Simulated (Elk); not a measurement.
# Which kernel shows the exciton? All-electron spectra of RbCdF3 (Pm-3m), part 2 of 2

Can a cheap TDDFT kernel stand in for the Bethe-Salpeter equation in RbCdF3 (Pm-3m)?

Elk 11.2.3 (patched build); LDA with a scissors shift, linear response and BSE, all-electron APW+lo. Known limits of the many-body steps: not at the basis limit; bindings not settled in the k mesh.

So far. Step 8 (Adiabatic LDA kernel): ε(0) = 2.17, tallest peak 1.81 at 15.95 eV. Step 10 (BSE): ε(0) = 1.43, tallest peak 2.85 at 7.10 eV; lowest state 7.073 eV.

**11. BSE, triplet (no exchange term)**

Level of this step: Bethe-Salpeter equation on LDA with a scissors shift, all-electron APW+lo (Elk).

The input, elk.in:

```
tasks
  185
  186
  187

xctype
  3

rgkmax
  8.5

gmaxvr
  18.0

lmaxapw
  10

lmaxo
  8

nxlo
  2

lorbcnd
  .true.

autolinengy
  .true.

tshift
  .false.

ngridk
  4 4 4

vkloff
  0.05 0.15 0.25

nempty
  10

swidth
  0.00551

scissor
  0.13441

gmaxrf
  2.5

wplot
  342 100 0
  0.0 0.6286

optcomp
  1 1
  2 2
  3 3

nvbse
  4

ncbse
  4

hxbse
  .false.

sppath
  './'

avec
  8.3620016864 0.0000000000 0.0000000000
  0.0000000000 8.3620016864 0.0000000000
  0.0000000000 0.0000000000 8.3620016864

atoms
  3
  'Rb.in'
  1
  0.0000000000 0.0000000000 0.0000000000
  'Cd.in'
  1
  0.5000000000 0.5000000000 0.5000000000
  'F.in'
  3
  0.0000000000 0.5000000000 0.5000000000
  0.5000000000 0.0000000000 0.5000000000
  0.5000000000 0.5000000000 0.0000000000
```

Launch:

```bash
$ OMP_NUM_THREADS=4 elk > log
```

Numbers of over 12 decimals in the logs are rounded to 6 here.

The program printed:

```text
┌─────────────────────────────────┐
│ Elk code version 11.2.3 started │
└─────────────────────────────────┘

┌────────────────────┐
│ Current task : 185 │
└────────────────────┘
Info(checkmt): changed muffin-tin radius of species 2 (Cd) from   2.6000 to   2.3349
Info(checkmt): changed muffin-tin radius of species 3 (F) from   2.0000 to   1.7961

Info(writehmlbse): setting up BSE Hamiltonian matrix
Info(hmldbse): 1 of 64 k-points
Info(hmldbse): 2 of 64 k-points
[... further progress lines ...]

Info(writehmlbse): BSE Hamiltonian matrix written to HMLBSE.OUT

┌────────────────────┐
│ Current task : 186 │
└────────────────────┘
Info(writeevbse): diagonalising the BSE Hamiltonian matrix

Info(writeevbse):
 BSE eigenvectors and eigenvalues written to EVBSE.OUT
 BSE eigenvalues written to EIGVAL_BSE.OUT

┌────────────────────┐
│ Current task : 187 │
└────────────────────┘

Info(dielectric_bse):
 dielectric tensor written to EPSILON_BSE_ij.OUT
 for components
  i = 1, j = 1
  i = 2, j = 2
  i = 3, j = 3

┌──────────────────┐
│ Elk code stopped │
└──────────────────┘
```

The job ended after 3.2 min (4 threads of Arm Neoverse V1, shared host; peak memory 0.36 GiB; 13 min of CPU time).

The lowest triplet lies at 7.030 eV; without spin-orbit coupling triplets are dark, so no spectrum is read.

**12. BSE, no direct term**

Changes to elk.in since step 11:

```diff
@@ -65,3 +65,3 @@
 
-hxbse
+hdbse
   .false.
```

Launch:

```bash
$ OMP_NUM_THREADS=4 elk > log
```

The program printed:

```text
┌─────────────────────────────────┐
│ Elk code version 11.2.3 started │
└─────────────────────────────────┘

┌────────────────────┐
│ Current task : 185 │
└────────────────────┘
Info(checkmt): changed muffin-tin radius of species 2 (Cd) from   2.6000 to   2.3349
Info(checkmt): changed muffin-tin radius of species 3 (F) from   2.0000 to   1.7961

Info(writehmlbse): setting up BSE Hamiltonian matrix
Info(hmlxbse): 1 of 64 k-points
Info(hmlxbse): 2 of 64 k-points
[... further progress lines ...]

Info(writehmlbse): BSE Hamiltonian matrix written to HMLBSE.OUT

┌────────────────────┐
│ Current task : 186 │
└────────────────────┘
Info(writeevbse): diagonalising the BSE Hamiltonian matrix

Info(writeevbse):
 BSE eigenvectors and eigenvalues written to EVBSE.OUT
 BSE eigenvalues written to EIGVAL_BSE.OUT

┌────────────────────┐
│ Current task : 187 │
└────────────────────┘

Info(dielectric_bse):
 dielectric tensor written to EPSILON_BSE_ij.OUT
 for components
  i = 1, j = 1
  i = 2, j = 2
  i = 3, j = 3

┌──────────────────┐
│ Elk code stopped │
└──────────────────┘
```

Wall time 59 s (4 threads); peak memory 0.38 GiB; 5.5 min of CPU time.

ε(0) = 1.33, tallest peak 1.50 at 10.20 eV; lowest state 8.196 eV.

**13. BSE, fewer transitions**

Changes to elk.in since step 12:

```diff
@@ -60,9 +60,6 @@
 nvbse
-  4
+  3
 
 ncbse
-  4
-
-hdbse
-  .false.
+  3
```

Launch:

```bash
$ OMP_NUM_THREADS=4 elk > log
```

The program printed:

```text
┌─────────────────────────────────┐
│ Elk code version 11.2.3 started │
└─────────────────────────────────┘

┌────────────────────┐
│ Current task : 185 │
└────────────────────┘
Info(checkmt): changed muffin-tin radius of species 2 (Cd) from   2.6000 to   2.3349
Info(checkmt): changed muffin-tin radius of species 3 (F) from   2.0000 to   1.7961

Info(writehmlbse): setting up BSE Hamiltonian matrix
Info(hmlxbse): 1 of 64 k-points
Info(hmlxbse): 2 of 64 k-points
[... further progress lines ...]

Info(writehmlbse): BSE Hamiltonian matrix written to HMLBSE.OUT

┌────────────────────┐
│ Current task : 186 │
└────────────────────┘
Info(writeevbse): diagonalising the BSE Hamiltonian matrix

Info(writeevbse):
 BSE eigenvectors and eigenvalues written to EVBSE.OUT
 BSE eigenvalues written to EIGVAL_BSE.OUT

┌────────────────────┐
│ Current task : 187 │
└────────────────────┘

Info(dielectric_bse):
 dielectric tensor written to EPSILON_BSE_ij.OUT
 for components
  i = 1, j = 1
  i = 2, j = 2
  i = 3, j = 3

┌──────────────────┐
│ Elk code stopped │
└──────────────────┘
```

The job ended after 3.1 min (4 threads; peak memory 0.37 GiB).

ε(0) = 1.36, tallest peak 2.30 at 7.15 eV; lowest state 7.120 eV.

**14. BSE, beyond Tamm-Dancoff**

Changes to elk.in since step 13:

```diff
@@ -60,6 +60,9 @@
 nvbse
-  3
+  4
 
 ncbse
-  3
+  4
+
+bsefull
+  .true.
```

Launch:

```bash
$ OMP_NUM_THREADS=4 elk > log
```

The program printed:

```text
┌─────────────────────────────────┐
│ Elk code version 11.2.3 started │
└─────────────────────────────────┘

┌────────────────────┐
│ Current task : 185 │
└────────────────────┘
Info(checkmt): changed muffin-tin radius of species 2 (Cd) from   2.6000 to   2.3349
Info(checkmt): changed muffin-tin radius of species 3 (F) from   2.0000 to   1.7961

Info(writehmlbse): setting up BSE Hamiltonian matrix
Info(hmlxbse): 1 of 64 k-points
Info(hmlxbse): 2 of 64 k-points
[... further progress lines ...]

Info(writehmlbse): BSE Hamiltonian matrix written to HMLBSE.OUT

┌────────────────────┐
│ Current task : 186 │
└────────────────────┘
Info(writeevbse): diagonalising the BSE Hamiltonian matrix

Info(writeevbse):
 BSE eigenvectors and eigenvalues written to EVBSE.OUT
 BSE eigenvalues written to EIGVAL_BSE.OUT

┌────────────────────┐
│ Current task : 187 │
└────────────────────┘

Info(dielectric_bse):
 dielectric tensor written to EPSILON_BSE_ij.OUT
 for components
  i = 1, j = 1
  i = 2, j = 2
  i = 3, j = 3

┌──────────────────┐
│ Elk code stopped │
└──────────────────┘
```

The job ended after 7.2 min (4 threads; peak memory 0.43 GiB).

ε(0) = 1.43, tallest peak 2.85 at 7.10 eV; lowest state 7.073 eV.

**15. BSE, more valence bands than there are**

Changes to elk.in since step 14:

```diff
@@ -60,3 +60,3 @@
 nvbse
-  4
+  200
 
@@ -64,5 +64,2 @@
   4
-
-bsefull
-  .true.
```

Launch:

```bash
$ OMP_NUM_THREADS=4 elk > log
```

The program printed:

```text
┌─────────────────────────────────┐
│ Elk code version 11.2.3 started │
└─────────────────────────────────┘

┌────────────────────┐
│ Current task : 185 │
└────────────────────┘
Info(checkmt): changed muffin-tin radius of species 2 (Cd) from   2.6000 to   2.3349
Info(checkmt): changed muffin-tin radius of species 3 (F) from   2.0000 to   1.7961

Error(genidxbse): not enough valence states, reduce nvbse
```

It took 0.64 s on 4 threads; peak memory 0.17 GiB.

The run stopped with an error after 0.64 s.

The program's words: Error(genidxbse): not enough valence states, reduce nvbse

The fault put into this input: more valence bands than there are.

**16. The spectra together**

All on the shifted 4×4×4 mesh, broadened by 0.15 eV. Times are wall times on 4 threads of Arm Neoverse V1, shared host, good to a factor of about two. BSE times leave out the screening step.

```
                          level  ε(0)  tallest peak (eV)  height  lowest state (eV)  binding (eV)     time
          independent particles  2.19              15.90    1.78                  -             -    6.7 s
          RPA with local fields  2.11               9.60    1.70                  -             -     54 s
               bootstrap kernel  2.66               9.00    5.28                  -             -     54 s
           adiabatic LDA kernel  2.17              15.95    1.81                  -             -     60 s
                            BSE  1.43               7.10    2.85              7.073         1.118  4.1 min
BSE, triplet (no exchange term)     -                  -       -              7.030         1.161  3.2 min
            BSE, no direct term  1.33              10.20    1.50              8.196        -0.005     59 s
         BSE, fewer transitions  1.36               7.15    2.30              7.120         1.071  3.1 min
       BSE, beyond Tamm-Dancoff  1.43               7.10    2.85              7.073         1.118  7.2 min
```

**17. What came out**

```
LDA gap               : 2.89 eV
TB09 gap              : 6.61 eV (loop not fully converged; the shift rests on it)
lowest exciton, BSE   : 7.07 eV (not settled in the k mesh)
kernel nearest to BSE : bootstrap kernel
```

What this shows: Judged by the weight under ε₂ up to 1 eV above the direct gap, bootstrap kernel comes nearest to BSE (119 % of it); the others hold 21 % (adiabatic LDA kernel), 21 % (RPA with local fields) and 21 % (independent particles). BSE puts the lowest exciton at 7.07 eV, 1.12 eV under the least direct gap on this mesh; one mesh cell's Coulomb term is 1.09 eV, so the binding is not shown settled. Local fields lower ε(0) from 2.19 to 2.11. BSE gives 1.43 from its narrow window of bands, against 1.33 without the direct term. No kernel puts its tallest peak under the direct gap; smaller peaks under it are not judged by this test. The variant «triplet (no exchange term)» moves the lowest state by −0.043 eV. The variant «no direct term» moves the lowest state by +1.123 eV. The variant «fewer transitions» moves the lowest state by +0.047 eV. The variant «beyond Tamm-Dancoff» moves the lowest state by under 1 meV. The mesh is coarse, so peak shapes are jagged and only trends between levels carry over. The shifted mesh breaks the symmetry, so axes that should agree can differ.

[Paths, hosts, dates, memory and timing lines, banners, echoed tables and standing remarks are left out of the program output.]

[Logs are printed without paths, hosts, clocks, repeated set-up lines and the standing remarks that a program may print on its own settings, such as how far it seeks lower states.]

[Runs of the session that timed out or met a known fault of the program may be left out.]

[Hosts, paths, dates, database ids (printed as entryN), source tags and the programs' standing remarks are cut or masked in the printed files.]
